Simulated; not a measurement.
# The self-interstitial S_i (6-fold void) in ZnS (F-43m) at charge +1

Aim: the structure, spin and electronic states of S_i (6-fold void) in ZnS (F-43m) with charge +1. The model is a cell of 54 host atoms with 1 S put in.

Method: plane-wave PAW DFT, r2SCAN; relaxation and single points of a defect supercell at fixed charge in a uniform background.

## Step 1: Set-up

The cell holds 55 atoms: 27 Zn and 28 S. Cell: a = 11.435 Å, b = 11.435 Å, c = 11.435 Å, α = 60.0°, β = 60.0°, γ = 60.0°. It derives from ZnS (space group F-43m). Nearest the centre at fractional (0.125, 0.292, 0.792): S55 at 0.00 Å, Zn7 at 2.23 Å, S6 at 2.23 Å, Zn29 at 2.23 Å, S42 at 2.23 Å, S4 at 2.23 Å, Zn11 at 2.23 Å, S48 at 3.50 Å. The cell carries charge +1.

Coordinates:

```xyz
55
Lattice="0.0000 8.0855 8.0855 8.0855 0.0000 8.0855 8.0855 8.0855 0.0000" Properties=species:S:1:pos:R:3 pbc="T T T"
Zn    0.0000    0.0000    0.0000
S     4.0427    4.0427    4.0427
Zn    2.6952    2.6952    0.0000
S     6.7379    6.7379    4.0427
Zn    5.3903    5.3903    0.0000
S     9.4331    9.4331    4.0427
Zn    2.6952    0.0000    2.6952
S     6.7379    4.0427    6.7379
Zn    5.3903    2.6952    2.6952
S     9.4331    6.7379    6.7379
Zn    8.0855    5.3903    2.6952
S    12.1282    9.4331    6.7379
Zn    5.3903    0.0000    5.3903
S     9.4331    4.0427    9.4331
Zn    8.0855    2.6952    5.3903
S    12.1282    6.7379    9.4331
Zn   10.7806    5.3903    5.3903
S    14.8234    9.4331    9.4331
Zn    0.0000    2.6952    2.6952
S     4.0427    6.7379    6.7379
Zn    2.6952    5.3903    2.6952
S     6.7379    9.4331    6.7379
Zn    5.3903    8.0855    2.6952
S     9.4331   12.1282    6.7379
Zn    2.6952    2.6952    5.3903
S     6.7379    6.7379    9.4331
Zn    5.3903    5.3903    5.3903
S     9.4331    9.4331    9.4331
Zn    8.0855    8.0855    5.3903
S    12.1282   12.1282    9.4331
Zn    5.3903    2.6952    8.0855
S     9.4331    6.7379   12.1282
Zn    8.0855    5.3903    8.0855
S    12.1282    9.4331   12.1282
Zn   10.7806    8.0855    8.0855
S    14.8234   12.1282   12.1282
Zn    0.0000    5.3903    5.3903
S     4.0427    9.4331    9.4331
Zn    2.6952    8.0855    5.3903
S     6.7379   12.1282    9.4331
Zn    5.3903   10.7806    5.3903
S     9.4331   14.8234    9.4331
Zn    2.6952    5.3903    8.0855
S     6.7379    9.4331   12.1282
Zn    5.3903    8.0855    8.0855
S     9.4331   12.1282   12.1282
Zn    8.0855   10.7806    8.0855
S    12.1282   14.8234   12.1282
Zn    5.3903    5.3903   10.7806
S     9.4331    9.4331   14.8234
Zn    8.0855    8.0855   10.7806
S    12.1282   12.1282   14.8234
Zn   10.7806   10.7806   10.7806
S    14.8234   14.8234   14.8234
S     8.7593    7.4117    3.3690
```

Screening for the image-charge correction: ε∞ = 6.09, ε0 = 9.21, computed on the host (DFPT, PBEsol, on the r2SCAN cell), and a cell off the functional's own equilibrium shifts the ionic part.

The cell's shortest repeat is 11.4 Å.

Spin is on, and the cell's moment is fixed at 1 μB.

## Step 2: Relaxing the atoms, r2SCAN

Each atom starts 0.05 Å or so off its site in a random direction: a symmetric start keeps its symmetry, and would miss off-centre moves and Jahn–Teller distortions. Forces are taken at one point at (¼, ¼, ¼). The cell holds 1 electron fewer than the neutral one, with a uniform background that keeps it neutral on the whole. The electron count is odd, so at least one spin is unpaired; this run locks the moment at 1 μB.

qp1_M1.relax/input.yaml

```yaml
crystal:
  lattice:
    - [0.0, 2.69516123, 2.69516123]
    - [2.69516123, 0.0, 2.69516123]
    - [2.69516123, 2.69516123, 0.0]
  atoms:
    - { symbol: Zn, position: [0.0, 0.0, 0.0] }
    - { symbol: S, position: [0.75, 0.75, 0.75] }
  supercell: [3, 3, 3]
  defects:
    - { interstitial: { symbol: S, position: [0.125, 0.291667, 0.791667] } }
total_charge: 1
basis:
  ecutwfc: 500
  xc_grid: 2
hamiltonian:
  xc: r2scan
  pseudopotentials: { kind: paw, paw: { folder: soft_1 } }
kpoints:
  mp_grid: { grid: [1, 1, 1], shift: [0.25, 0.25, 0.25] }
magnetization:
  spin_polarized: true
  initial_magnetization: 1
  spin_locking: { lock_magnetization: hard }
scf:
  occupations: { method: fixed }
  max_iter: 60
output:
  forces: true
  charged_corrections: { epsilon: 6.09, static_epsilon: 9.21 }
relax:
  f_tol: 0.02
  max_steps: 80
  random_displacement: { amplitude: 0.05, seed: 4811 }
checkpoint:
  write: "../qp1_M1.relax.run"
  compress: false
  write_wavefunctions: true
  write_every: 100000
```

Command:

```sh
$ dft run input.yaml --threads 8 --pin off --max-ram 15073MiB --backend cpu --events-out ev --progress --plain --runs-dir out
```

Numbers of over 12 decimals in the logs are rounded to 6 here.

What it wrote:

```text
[... repeated set-up lines and file paths are left out, and long positions are rounded to six places ...]
Warning: This run holds its total moment fixed (magnetization.spin_locking.lock_magnetization: hard) and mixes its density by anderson or broyden (scf.mixing.algorithm, typed or taken by auto). [...]
Engine: dft, aarch64-unknown-linux-gnu
Pseudopotentials: kind: paw
Pseudopotential: Zn, paw, valence charge 12, recommended cutoff 500 eV (meta_gga), soft_1/Zn.paw
Pseudopotential: S, paw, valence charge 6, recommended cutoff 500 eV (meta_gga), soft_1/S.paw
Functional definition: r2SCAN
  parameter k0 = 0.174
  parameter k1 = 0.065
  parameter a1 = 4.9479
  exchange = r2scan_x(k0 = k0, k1 = k1, a1 = a1)
  correlation = r2scan_c
Crystal: 55 atoms, lattice volume = 1057.178 Å³
Basis set: ecut = 500 eV, 26813 PW (Γ), exchange–correlation on 180×180×180 points (8 copies of the dense FFT grid, shifted against one another)
Bands: 301, of which v1, the nominal top of the filled ones, is band 246 counted from 1 (245 counted from 0)
Symmetry: 1 space group operations
k-points: 1
Non-local potential: Zn, projectors of the file, l = 0: 2, l = 1: 2, l = 2: 3, l = 3: 1
Non-local potential: S, projectors of the file, l = 0: 2, l = 1: 2, l = 2: 1
PAW form: soft (Blöchl's): semilocal exchange-correlation on the pseudo side does not see the compensation charge
PAW frozen core: Zn, regenerated for the run's functional (the file was generated under x = pbe(κ = 0.804, μ = 0.219515), c = pbe(β = 0.066725))
PAW frozen core: S, regenerated for the run's functional (the file was generated under x = pbe(κ = 0.804, μ = 0.219515), c = pbe(β = 0.066725))
PAW one-centre angular grid: Zn, 590 points (default); XC on 160 Gauss nodes
PAW one-centre angular grid: S, 302 points (default); XC on 160 Gauss nodes
Initial density: superposition of atomic densities (chi_scale 0.1, normalization cell, long waves kept (reshape's long-wave potential 0.14 eV rms))
Starting moments: Σ|m| = 1 μB on 55 of 55 sites
Initial wavefunctions: pseudopotential atomic-orbital guess
Functional: x = r2scan, c = r2scan; τ floored in thin density (d = 2e-4 eV/Å³)
SCF iter   1: F=—  HF=-115210.677858 eV  |F-HF|=—  |Δ(HF+E_count)|=         —  Δρ=3.24e-2 (↑3.02e-2 ↓3.24e-2)  dr2=2.61e1  dr2_τ=1.10e-1  dr2_m=7.56e-2  M=1.000 μB ∫|m|=1.030 μB  β_m=1.20  ethr=3.10e-3  ⟨swp⟩=5.0  Hψ=2194  notcnv=0  defer=106
preconditioner: auto → Resta (q_TF=auto, 2.401 Å⁻¹)  ε∞=5.4  [insulator: Δε(μ)=0.351 eV  Ē_g=12.131 eV  n_scr=258 (ndim 8)  ℏωp=25.3 eV  f_vac=0.000  ε∞_Penn≈5.4]
spin=Collinear: Resta preconditioning applied to the charge; magnetization (m = ρ↑ − ρ↓) channel mixes plain (no charge-response kernel on spin).
SCF iter   2: F=—  HF=-115207.294716 eV  |F-HF|=—  |Δ(HF+E_count)|=    3.38e0  Δρ=1.73e-2 (↑1.73e-2 ↓1.69e-2)  dr2=9.27e0  dr2_τ=1.56e-2  dr2_m=1.91e-3  M=1.000 μB ∫|m|=1.141 μB  β_m=1.20  ethr=3.10e-3  ⟨swp⟩=3.0  Hψ=1092  notcnv=0  defer=107  κ⁻¹=1.0e0(r=1)
SCF iter   3: F=—  HF=-115206.556092 eV  |F-HF|=—  |Δ(HF+E_count)|=   7.39e-1  Δρ=6.10e-3 (↑5.99e-3 ↓6.10e-3)  dr2=1.53e0  dr2_τ=3.78e-3  dr2_m=2.63e-3  M=1.000 μB ∫|m|=1.197 μB  β_m=1.20  ethr=1.89e-3  ⟨swp⟩=4.0  Hψ=1155  notcnv=0  defer=107  κ⁻¹=2.5e-2(r=2)
SCF iter   4: F=—  HF=-115206.498268 eV  |F-HF|=—  |Δ(HF+E_count)|=   5.78e-2  Δρ=2.56e-3 (↑2.22e-3 ↓2.56e-3)  dr2=2.22e-1  dr2_τ=9.73e-4  dr2_m=4.65e-3  M=1.000 μB ∫|m|=1.175 μB  β_m=1.20  ethr=3.13e-4  ⟨swp⟩=3.0  Hψ=1067  notcnv=0  defer=107  κ⁻¹=8.4e-3(r=3)
SCF iter   5: F=—  HF=-115206.567544 eV  |F-HF|=—  |Δ(HF+E_count)|=   6.93e-2  Δρ=1.72e-3 (↑1.72e-3 ↓1.58e-3)  dr2=8.82e-2  dr2_τ=2.83e-4  dr2_m=4.93e-4  M=1.000 μB ∫|m|=1.168 μB  β_m=1.20  ethr=4.53e-5  ⟨swp⟩=3.0  Hψ=941  notcnv=0  defer=107  κ⁻¹=3.2e-3(r=4)
SCF iter   6: F=—  HF=-115206.572507 eV  |F-HF|=—  |Δ(HF+E_count)|=   4.96e-3  Δρ=7.54e-4 (↑6.93e-4 ↓7.54e-4)  dr2=1.48e-2  dr2_τ=6.44e-5  dr2_m=1.41e-4  M=1.000 μB ∫|m|=1.166 μB  β_m=1.20  ethr=1.80e-5  ⟨swp⟩=3.5  Hψ=999  notcnv=0  defer=107  κ⁻¹=5.4e-4(r=5)
SCF iter   7: F=—  HF=-115206.570937 eV  |F-HF|=—  |Δ(HF+E_count)|=   1.57e-3  Δρ=4.95e-4 (↑4.95e-4 ↓4.87e-4)  dr2=6.82e-3  dr2_τ=2.88e-5  dr2_m=1.45e-5  M=1.000 μB ∫|m|=1.167 μB  β_m=1.20  ethr=3.01e-6  ⟨swp⟩=1.5  Hψ=500  notcnv=0  defer=107  κ⁻¹=9.9e-5(r=6)
SCF iter   8: F=—  HF=-115206.571503 eV  |F-HF|=—  |Δ(HF+E_count)|=   5.66e-4  Δρ=1.57e-4 (↑1.47e-4 ↓1.57e-4)  dr2=5.59e-4  dr2_τ=2.83e-6  dr2_m=3.02e-6  M=1.000 μB ∫|m|=1.169 μB  β_m=1.20  ethr=1.39e-6  ⟨swp⟩=3.0  Hψ=1100  notcnv=0  defer=107  κ⁻¹=8.0e-6(r=7)
SCF iter   9: F=—  HF=-115206.572129 eV  |F-HF|=—  |Δ(HF+E_count)|=   6.26e-4  Δρ=1.60e-4 (↑1.60e-4 ↓1.54e-4)  dr2=5.34e-4  dr2_τ=1.61e-6  dr2_m=4.88e-7  M=1.000 μB ∫|m|=1.169 μB  β_m=1.20  ethr=1.14e-7  ⟨swp⟩=2.0  Hψ=934  notcnv=0  defer=107  κ⁻¹=3.3e-6(r=8)
SCF iter  10: F=—  HF=-115206.572335 eV  |F-HF|=—  |Δ(HF+E_count)|=   2.06e-4  Δρ=5.09e-5 (↑4.76e-5 ↓5.09e-5)  dr2=7.76e-5  dr2_τ=2.01e-7  dr2_m=2.66e-7  M=1.000 μB ∫|m|=1.169 μB  β_m=1.20  ethr=1.09e-7  ⟨swp⟩=2.0  Hψ=931  notcnv=0  defer=107  κ⁻¹=1.5e-6(r=8)
SCF iter  11: F=—  HF=-115206.572279 eV  |F-HF|=—  |Δ(HF+E_count)|=   5.63e-5  Δρ=2.58e-5 (↑2.58e-5 ↓2.50e-5)  dr2=2.29e-5  dr2_τ=7.81e-8  dr2_m=5.25e-8  M=1.000 μB ∫|m|=1.169 μB  β_m=1.20  ethr=1.58e-8  ⟨swp⟩=3.0  Hψ=989  notcnv=0  defer=107  κ⁻¹=2.6e-6(r=8)
SCF iter  12: F=-115206.572273 eV  HF=-115206.572265 eV  |F-HF|=7.99e-6  |Δ(HF+E_count)|=   1.39e-5  Δρ=1.61e-5 (↑1.61e-5 ↓1.48e-5)  dr2=3.35e-6  dr2_τ=1.34e-8  dr2_m=3.14e-8  M=1.000 μB ∫|m|=1.169 μB  ethr=2.04e-9  ⟨swp⟩=4.5  Hψ=2081  notcnv=0
SCF 1 converged in 12 iterations: F = -115206.572273 eV  dr2 = 3.35e-6
  greatest PAW one-centre occupation: 0.986 electrons in one spin orbital (limit 2), on the Zn atom at site 10 (counted from 0), in its partial waves of l = 2
relax step   1: F+E_penalty+E_count = -115206.57227318 eV  Δ(F+E_penalty+E_count) = +0.000e0 eV  max|allowed force component| = 3.137e0 eV/Å  Δτ_max = 0.0000 Å  (12 SCF iters, dr2 threshold 1.00e-5 eV, accepted)
[... the SCF cycles and remarks between the steps are left out from here to the last step ...]
relax step   2: F+E_penalty+E_count = -115208.37121563 eV  Δ(F+E_penalty+E_count) = -1.799e0 eV  max|allowed force component| = 1.492e0 eV/Å  Δτ_max = 0.1340 Å  (8 SCF iters, dr2 threshold 1.00e-4 eV, accepted)
relax step   3: F+E_penalty+E_count = -115209.22865071 eV  Δ(F+E_penalty+E_count) = -8.574e-1 eV  max|allowed force component| = 1.101e0 eV/Å  Δτ_max = 0.1963 Å  (9 SCF iters, dr2 threshold 1.00e-4 eV, accepted)
[...]
iter 1 solved again at ethr=4.09e-10 eV; its pass at ethr=3.10e-3 eV (dr2=2.01e-6 eV) is discarded
SCF iter   1: F=—  HF=-115210.297146 eV  |F-HF|=—  |Δ(HF+E_count)|=         —  Δρ=6.40e-6 (↑6.40e-6 ↓6.29e-6)  dr2=2.01e-6  dr2_τ=6.85e-9  dr2_m=1.60e-8  M=1.000 μB ∫|m|=1.167 μB  β_m=1.20  ethr=4.09e-10  ⟨swp⟩=1.0  Hψ=1520  notcnv=0  defer=107
SCF iter   2: F=—  HF=-115210.297146 eV  |F-HF|=—  |Δ(HF+E_count)|=   4.29e-8  Δρ=4.73e-6 (↑4.73e-6 ↓4.65e-6)  dr2=1.22e-6  dr2_τ=3.82e-9  dr2_m=1.51e-9  M=1.000 μB ∫|m|=1.167 μB  β_m=1.20  ethr=4.09e-10  ⟨swp⟩=2.0  Hψ=965  notcnv=0  defer=107  κ⁻¹=1.0e0(r=1)
SCF iter   3: F=—  HF=-115210.297146 eV  |F-HF|=—  |Δ(HF+E_count)|=   1.05e-7  Δρ=1.86e-6 (↑1.57e-6 ↓1.86e-6)  dr2=1.81e-7  dr2_τ=5.83e-10  dr2_m=6.70e-9  M=1.000 μB ∫|m|=1.167 μB  β_m=1.20  ethr=2.48e-10  ⟨swp⟩=2.0  Hψ=997  notcnv=0  defer=107  κ⁻¹=2.4e-2(r=2)
SCF iter   4: F=—  HF=-115210.297146 eV  |F-HF|=—  |Δ(HF+E_count)|=   3.09e-8  Δρ=1.40e-6 (↑1.21e-6 ↓1.40e-6)  dr2=1.09e-7  dr2_τ=1.90e-10  dr2_m=8.46e-10  M=1.000 μB ∫|m|=1.167 μB  β_m=1.20  ethr=2.04e-11  ⟨swp⟩=4.0  Hψ=2024  notcnv=0  κ⁻¹=1.8e-2(r=3)
SCF iter   5: F=—  HF=-115210.297146 eV  |F-HF|=—  |Δ(HF+E_count)|=  6.40e-10  Δρ=8.20e-7 (↑8.20e-7 ↓5.64e-7)  dr2=3.25e-8  dr2_τ=8.07e-11  dr2_m=6.05e-10  M=1.000 μB ∫|m|=1.167 μB  β_m=1.20  ethr=2.04e-11  ⟨swp⟩=4.0  Hψ=2025  notcnv=0  κ⁻¹=4.7e-3(r=4)
SCF iter   6: F=-115210.297146 eV  HF=-115210.297146 eV  |F-HF|=8.15e-10  |Δ(HF+E_count)|=   3.33e-9  Δρ=3.84e-7 (↑2.61e-7 ↓3.84e-7)  dr2=3.75e-9  dr2_τ=2.74e-11  dr2_m=4.03e-10  M=1.000 μB ∫|m|=1.167 μB  ethr=6.62e-12  ⟨swp⟩=3.5  Hψ=1594  notcnv=0
SCF 14 converged in 6 iterations: F = -115210.297146 eV  dr2 = 3.75e-9
relax step  14: F+E_penalty+E_count = -115210.29714574 eV  Δ(F+E_penalty+E_count) = -5.133e-7 eV  max|allowed force component| = 6.888e-3 eV/Å  Δτ_max = 0.0000 Å  (6 SCF iters, accepted)
NSCF: frozen V_eff on 1 k-points
the band table was solved once a step of the walk had ended and its energy, with any forces and stress, was formed, with the checks that follow a solve (2645 applications of the Hamiltonian). They found nothing against the state; [...]
iter 1 solved again at ethr=1.00e-12 eV; its pass at ethr=3.10e-3 eV (dr2=3.74e-9 eV) is discarded
SCF iter   1: F=—  HF=-115210.297146 eV  |F-HF|=—  |Δ(HF+E_count)|=         —  Δρ=3.85e-7 (↑2.61e-7 ↓3.85e-7)  dr2=3.75e-9  dr2_τ=2.74e-11  dr2_m=4.06e-10  M=1.000 μB ∫|m|=1.167 μB  β_m=1.20  ethr=1.00e-12  ⟨swp⟩=2.0  Hψ=2169  notcnv=0
SCF iter   2: F=-115210.297146 eV  HF=-115210.297146 eV  |F-HF|=9.46e-10  |Δ(HF+E_count)|=   1.08e-9  Δρ=3.26e-7 (↑1.82e-7 ↓3.26e-7)  dr2=2.96e-9  dr2_τ=9.01e-12  dr2_m=1.22e-10  M=1.000 μB ∫|m|=1.167 μB  ethr=1.00e-12  ⟨swp⟩=3.0  Hψ=1588  notcnv=0
SCF 15 converged in 2 iterations: F = -115210.297146 eV  dr2 = 2.96e-9
NSCF: frozen V_eff on 1 k-points
the band table was solved once a step of the walk had ended and its energy, with any forces and stress, was formed, with the checks that follow a solve (1823 applications of the Hamiltonian). They found nothing against the state; [...]
SCF converged after 2 iterations
Stability not checked: this state was not tested for a lower state beside it, because the mixer in use, unlike msr1, does not test its closes by its own steps (another_mixer; see scf.mixing.algorithm and scf.lower_state_search)
Magnetization: 1.0000 μB (246.0000 up, 245.0000 down)
Absolute magnetization: 1.1701 μB (∫|ρ↑−ρ↓|, with the PAW one-centre terms)
Spin contamination: 0.0055 ħ² per cell (⟨S²⟩ above its minimum at these occupations)
Per-site moments (μB) at R_I (Å): [(0.00592114, 0.939008), (0.000617078, 0.952475), (2.424187245264434e-5, 0.956887), [... 52 left out ...]
Free energy (F): -115210.297146 eV
Harris-Foulkes:  -115210.297146 eV  (|F-HF|=9.46e-10)
Internal energy: -115210.297146 eV  (E = F + TS)
E sigma→0 (E₀):  -115210.297146 eV
Fermi energy:    5.739574 (↑ 5.732309, ↓ 5.739574) eV
--- Per-component energies (eV) ---
  E_band       = 40.169242
  E_kinetic    = 6914.196971
  E_local      = -61240.364286  (includes V_loc(G=0)·N_el)
  E_nonlocal   = 23270.755528
  E_hartree    = 23422.244066
  E_xc         = -4237.380413
  E_vxc        = -3877.254636  (∫ρ·V_xc dr)
  E_paw        = -69015.349615  (= ΣΔE_a)
  E_vpaw       = -12059.502153  (= ΣTr[D̂ρ^β])
  E_aug_tail   = 0.001900  (compensation charges beyond the density's cutoff)
  E_vtau       = 187.848254  (kinetic-family band-sum trace: ∫τ·v_τ [+ j·A + Jᵃ·Aᵃ] dr)
  E_ewald      = -34316.397172
  E_core_change = -8.004123  (= ΣΔE_core)
  E_smearing   = -0.000000  (= −TS)
  E_closure    = -0.000000  (closes the sum)
  E_deformation_potential = 12.134596  (in the stress; not in F)
  Σ components = -115210.297146   (vs F -115210.297146, Δ=0.00e0)
--- Forces (eV/Å), atoms counted from 1 ---
  atom   1  Zn    -0.00524465     0.00159096     0.00171948
  atom   2  S     -0.00044460     0.00072174     0.00165023
  [... 1 atom left out ...]
  atom   4  S     -0.00188239     0.00480019    -0.00064693
  [... 1 atom left out ...]
  atom   6  S      0.00029630    -0.00174114    -0.00265653
  atom   7  Zn    -0.00140516     0.00265267     0.00330993
  [... 2 atoms left out ...]
  atom  10  S     -0.00021551    -0.00006370     0.00136632
  atom  11  Zn     0.00542550     0.00572074    -0.00327081
  [... 5 atoms left out ...]
  atom  17  Zn     0.00076571     0.00048337     0.00044075
  [... 11 atoms left out ...]
  atom  29  Zn     0.00105610     0.00081899    -0.00021974
  [... 12 atoms left out ...]
  atom  42  S      0.00584719    -0.00229059    -0.00440749
  [... 5 atoms left out ...]
  atom  48  S      0.00217330     0.00038268    -0.00050267
  [... 6 atoms left out ...]
  atom  55  S     -0.00689741    -0.00172861    -0.00103069
  max |Σ_I F_I| component: 1.38e-3 eV/Å
--- Charged-cell corrections in eV (Makov–Payne, q = +1.000 e, ε = 9.210) ---
  F (periodic)     = -115210.297146  (uncorrected; the corrections below are reported, never added to it)
  E_corr1          = +0.221642  (monopole, q²α_M/2εL)
  F Makov-Payne    = -115210.075504  (F + E_corr1; no measured alignment; for a localised charge, not one spread in a band: unchecked)
  no potential alignment in this run, which stands beside a crystal: run the host's input off dft write-host-input, and read the two finished runs by dft place-levels (neither reads a slab, a wire or a sheet, whose cell leaves a vacuum)
--- Band table (eV) ---
  k-point 0 ↑: bands = ["-10.1848", "-7.8644", "-7.5155", "-7.4437", [... 293 left out ...] "12.9923", "13.0648", "13.0845", "13.1078"]
  k-point 0 ↓: bands = ["-9.8862", "-7.8520", "-7.5003", "-7.3912", [... 293 left out ...] "13.0071", "13.0768", "13.0956", "13.1166"]
--- Relaxed structure (14 steps of the walk, 13 accepted, 0 SCFs on fresh bases) ---
  F+E_penalty+E_count = -115210.29714574 eV   max|allowed force component| = 6.888e-3 eV/Å
  atoms:
    - { symbol: Zn, position: [0.005764, -0.032923, 0.020643] }
    - { symbol: S, position: [0.252924, 0.250923, 0.246037] }
    [... 1 atom left out ...]
    - { symbol: S, position: [0.264756, 0.252034, 0.568860] }
    [... 1 atom left out ...]
    - { symbol: S, position: [0.262815, 0.249751, 0.913451] }
    - { symbol: Zn, position: [0.016986, 0.343471, 0.006528] }
    [... 2 atoms left out ...]
    - { symbol: S, position: [0.252900, 0.584232, 0.580627] }
    - { symbol: Zn, position: [0.013222, 0.360028, 0.612285] }
    [... 5 atoms left out ...]
    - { symbol: Zn, position: [0.004604, 0.668505, 0.662427] }
    [... 11 atoms left out ...]
    - { symbol: Zn, position: [0.340022, 0.335623, 0.660605] }
    [... 12 atoms left out ...]
    - { symbol: S, position: [0.864960, 0.222064, 1.008575] }
    [... 5 atoms left out ...]
    - { symbol: S, position: [0.918089, 0.585640, 0.913269] }
    [... 6 atoms left out ...]
    - { symbol: S, position: [0.038001, 0.247453, 0.832068] }
```

The job ended after 9.8 min (8 threads of Arm Neoverse V1, shared host; peak memory 5.1 GiB; 76 min of CPU time).

Step by step:

```csv
step,energy less that of the first step (eV),largest force component (eV/Å)
1,0.0000,3.1368
2,-1.7989,1.4917
3,-2.6564,1.1011
4,-3.0404,0.9878
5,-3.3570,0.7162
6,-3.5716,0.5748
7,-3.6268,0.3626
8,-3.6780,0.2524
9,-3.7082,0.1181
10,-3.6980,0.2583
11,-3.7230,0.0899
12,-3.7233,0.0774
13,-3.7249,0.0068
14,-3.7249,0.0069
```

Relaxation step 10 was tried and not accepted.

The atoms that moved most (Å, from the sites as typed, ahead of the random displacement, the mean shift of all atoms taken out):

```csv
atom,dx,dy,dz,length
S55,-0.029,-0.374,-1.059,1.124
S42,0.519,0.328,-0.642,0.888
Zn11,-0.223,-0.330,0.324,0.513
Zn7,0.136,0.193,0.221,0.323
Zn1,-0.098,0.216,-0.218,0.322
Zn43,0.180,-0.227,-0.132,0.319
S4,-0.099,0.005,0.137,0.169
S50,0.035,0.111,-0.074,0.138
```

The largest force component ends at 0.0069 eV/Å, within the tolerance of 0.02 eV/Å. The energy fell by 3.72 eV, counted from the randomly displaced start.

Neighbours of S55 at the end:

```csv
atom,distance (Å)
S42,2.017
Zn11,2.273
Zn7,2.586
S4,2.821
Zn1,2.922
S6,3.156
S18,3.265
Zn29,3.394
```

Among the atoms that came to bonding distance: S42–S55 2.02 Å (from 2.23).

(Continued in part 2 of 2.)

[Logs are printed without paths, hosts, clocks, repeated set-up lines and the standing remarks that a program may print on its own settings, such as how far it seeks lower states.]

[Hosts, paths, dates, database ids (printed as entryN), source tags and the programs' standing remarks are cut or masked in the printed files.]

[A defect's name tells the site on which it was built; relaxed atoms can leave that site.]

[For some hosts the program warned that the k-mesh of the response run may be too coarse for force constants and the static dielectric constant; such warnings are not shown here.]
